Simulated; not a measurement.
# Screening in GaS (P6_3/mmc), part 2 of 2

Aim: the electronic dielectric constant of GaS (P6_3/mmc) by perturbation theory, a sum over states and the RPA step of G0W0.

Linear response on PBE, plane waves, PAW. Known limits of the many-body steps: not at the basis limit; no spin-orbit coupling.

So far. Step 2 (Response to a homogeneous field): One over ε∞ averages 0.16, under the quarter of exact exchange in PBE0, which by this rule of thumb may open the gap too far. Step 3 (Independent-particle spectrum): The sum gives ε∞ = 7.52 and 7.64 without local fields.

### 3. Independent-particle spectrum (continued)

Level of this step: independent-particle optics on PBE, plane waves, PAW.

The loss function has structure finer than the step of the table below, so its rows give means over 0.5 eV, whole bins alone (the curve runs from 0 to 25 eV). Peaks (eV: height): xx=yy 16.70: 3.51, 18.00: 3.35, 20.30: 2.77; zz 18.20: 3.03, 20.20: 3.76.

Independent particles, no local fields, Gaussian width 0.2 eV. The loss function by photon energy; means over each step:

```csv
photon energy (eV),xx=yy,zz
1.0,0,0
1.5,6.5e-6,0.00193
2.0,1.5e-4,0.0106
2.5,6.4e-4,0.0131
3.0,0.00733,0.0148
3.5,0.0211,0.0339
4.0,0.0348,0.0603
4.5,0.0273,0.0985
5.0,0.0396,0.145
5.5,0.0645,0.121
6.0,0.103,0.115
6.5,0.128,0.126
7.0,0.107,0.125
7.5,0.0958,0.134
8.0,0.125,0.134
8.5,0.142,0.221
9.0,0.184,0.329
9.5,0.216,0.411
10.0,0.240,0.302
10.5,0.290,0.305
11.0,0.305,0.342
11.5,0.326,0.357
12.0,0.365,0.396
12.5,0.479,0.463
13.0,0.552,0.570
13.5,0.643,0.603
14.0,0.870,0.752
14.5,1.26,0.920
15.0,1.60,1.06
15.5,1.89,1.29
16.0,2.31,1.91
16.5,3.12,2.48
17.0,3.18,2.42
17.5,2.96,2.55
18.0,3.23,2.89
18.5,2.31,2.33
19.0,1.72,1.84
19.5,1.71,1.99
20.0,2.21,2.86
20.5,2.12,2.94
21.0,1.31,1.67
21.5,1.04,1.02
22.0,0.977,0.995
22.5,0.984,0.814
23.0,0.665,0.612
23.5,0.502,0.574
24.0,0.446,0.492
24.5,0.404,0.471
```

### 4. RPA screening from the G0W0 run

G0W0 replaces the xc potential by the self-energy, built once from these orbitals. Only a window of levels is corrected, while the sums run over the empty bands that the input names.

This step: G0W0 on PBE, plane waves, PAW.

The input, input.yaml:

```yaml
crystal:
  lattice:
    - [3.585, 0.0, 0.0]
    - [-1.7925, 3.1047010726, 0.0]
    - [0.0, 0.0, 15.5]
  atoms:
    - { symbol: Ga, position: [0.3333333333, 0.6666666667, 0.17] }
    - { symbol: Ga, position: [0.6666666667, 0.3333333333, 0.67] }
    - { symbol: Ga, position: [0.3333333333, 0.6666666667, 0.33] }
    - { symbol: Ga, position: [0.6666666667, 0.3333333333, 0.83] }
    - { symbol: S, position: [0.3333333333, 0.6666666667, 0.6] }
    - { symbol: S, position: [0.6666666667, 0.3333333333, 0.1] }
    - { symbol: S, position: [0.3333333333, 0.6666666667, 0.9] }
    - { symbol: S, position: [0.6666666667, 0.3333333333, 0.4] }
kpoints:
  mp_grid: { grid: [6, 6, 2] }
hamiltonian:
  xc: pbe
scf:
  occupations: { method: fixed }
gw:
  n_empty_bands: 1278
  ecut_chi: 220.0
  qp_bands: [v2, c2]
  qp_kpoints: band_edges
  screening: { model: contour_deformation }
```

The run is started by

```
$ dft run input.yaml --threads 3 --pin off --max-ram 64512MiB --backend cuda --events-out ev --progress --plain --runs-dir out --devices 1 --max-vram 24GiB  # rebuilt from the run's record
```

Numbers of over 12 decimals in the logs are rounded to 6 here.

The program printed:

```text
GPUs: using 1 of 1 available (devices: 1).
[...]
GPU FFT provider: cuFFT
GPU libraries: cuBLAS 13.8.2, cuFFT 12.4.0, cuSOLVER 12.3.4
Crystal: 8 atoms, lattice volume = 172.520 Å³
Basis set: ecut = 420 eV, 3333 PW (Γ)
Bands: 46, of which v1, the nominal top of the filled ones, is band 38 counted from 1 (37 counted from 0)
Symmetry: 24 space group operations
[...]
k-points: 14 of 72
[...]
1    40      8.4362   -10.8221    -4.1219   -15.1455  0.7818     8.6382     8.6378  root
[...]
13    37      4.5171   -16.6499     1.6206   -14.0947  0.7597     3.5682     3.5826  root
    13    38      4.5171   -16.6499     1.6206   -14.0947  0.7597     3.5682     3.5826  root
    13    39      8.3517    -7.2154    -3.6547   -10.9147  0.7921     8.3962     8.3962  root
    13    40      8.3517    -7.2154    -3.6547   -10.9147  0.7921     8.3962     8.3962  root
[key lines of the parts left out:]
SCF converged after 6 iterations
Free energy (F): -18745.455248 eV
Fermi energy:    6.352174 eV
```

Run time: 85 s. Hardware: 1 × NVIDIA H100 80GB HBM3 (shared by 3 runs) with 3 threads of AMD EPYC 7R13 (Zen 3), shared host; peak memory 5.7 GiB.

Numbers from this step:

```
bands summed                                 : 1316
RPA ε∞ on this mesh (eigenvalues)            : 5.329, 6.815, 6.815
plane waves in the screening matrix          : 1327
G0W0 gap on the mesh                         : 2.458 eV
k of the valence top                         : 0, 0, 0
k of the conduction bottom                   : 0, -0.5, 0
starting gap on the mesh                     : 1.576 eV
least direct G0W0 gap on the computed points : 2.663 eV
```

The gap on the mesh goes from 1.58 eV to 2.46 eV, a correction of +0.88 eV. Between the two edge states, bare exchange in place of the xc potential would open the gap by 5.72 eV, and correlation takes back 4.84 eV.

Mean over the mesh in bins of 0.25 1/Å. Table of static inverse dielectric function, diagonal by length of q+G:

```csv
length of q+G (Å⁻¹),"static inverse dielectric function, diagonal"
0.30,0.190
0.52,0.227
0.99,0.350
1.27,0.432
1.77,0.571
2.01,0.629
2.26,0.684
2.75,0.771
3.00,0.806
3.26,0.836
3.75,0.885
4.00,0.904
4.50,0.934
4.75,0.946
5.00,0.955
5.51,0.968
5.75,0.973
6.00,0.977
6.50,0.984
6.75,0.987
7.25,0.991
7.49,0.993
```

### 5. The values together

Times are wall times on 1 × NVIDIA H100 80GB HBM3 (shared by 3 runs) with 3 threads of AMD EPYC 7R13 (Zen 3), shared host, good to a factor of about two.

```csv
method,mesh,"ε∞, low",middle,high,mean,time
perturbation theory (local fields and xc kernel),6×6×2 (response on 784 points),5.54,6.98,6.98,6.50,68 s
sum over states (no local fields),12×12×2,7.52,7.52,7.64,7.56,1.9 min
"RPA with local fields, on the GW mesh",6×6×2,5.33,6.81,6.81,6.32,85 s
```

### 6. What came out

```json
{
 "perturbation theory (local fields and xc kernel)": "5.54, 6.98, 6.98",
 "sum over states (no local fields)": "7.52, 7.52, 7.64",
 "RPA with local fields, on the GW mesh": "5.33, 6.81, 6.81"
}
```

In words: Mean Born effective charge: Ga1 1.84, S5 -1.84 e. The ε₂ (xx=yy) has its highest peak at 5 eV. Distinct peaks of the loss function (xx=yy) stand at 16.7, 18.0 and 20.3 eV; the one at 16.7 eV is strongest. The sum without local fields gives 7.56 in the mean against 6.50 by perturbation theory; local fields lower ε∞ and the xc kernel gives part of it back, though the sum also carries the error of its own mesh. The RPA values on the 6×6×2 mesh average 0.97 times those of perturbation theory (means 6.32 and 6.50, which can hide unlike anisotropies). Without the xc kernel RPA should lie a little lower, and the mean does, by little. PBE usually puts the gap too low, which tends to raise ε∞. Ions are clamped, so the lattice part of the static constant is not in these numbers.

[Paths, hosts, dates, memory and timing lines, banners, echoed tables and standing remarks are left out of the program output.]

[Logs are printed without paths, hosts, clocks, repeated set-up lines and the standing remarks that a program may print on its own settings, such as how far it seeks lower states.]

[Runs of the session that timed out or met a known fault of the program may be left out.]

[Cells called generated may have been cut or substituted from an entry of the Crystallography Open Database or the Materials Project.]

[Hosts, paths, dates, database ids (printed as entryN), source tags and the programs' standing remarks are cut or masked in the printed files.]
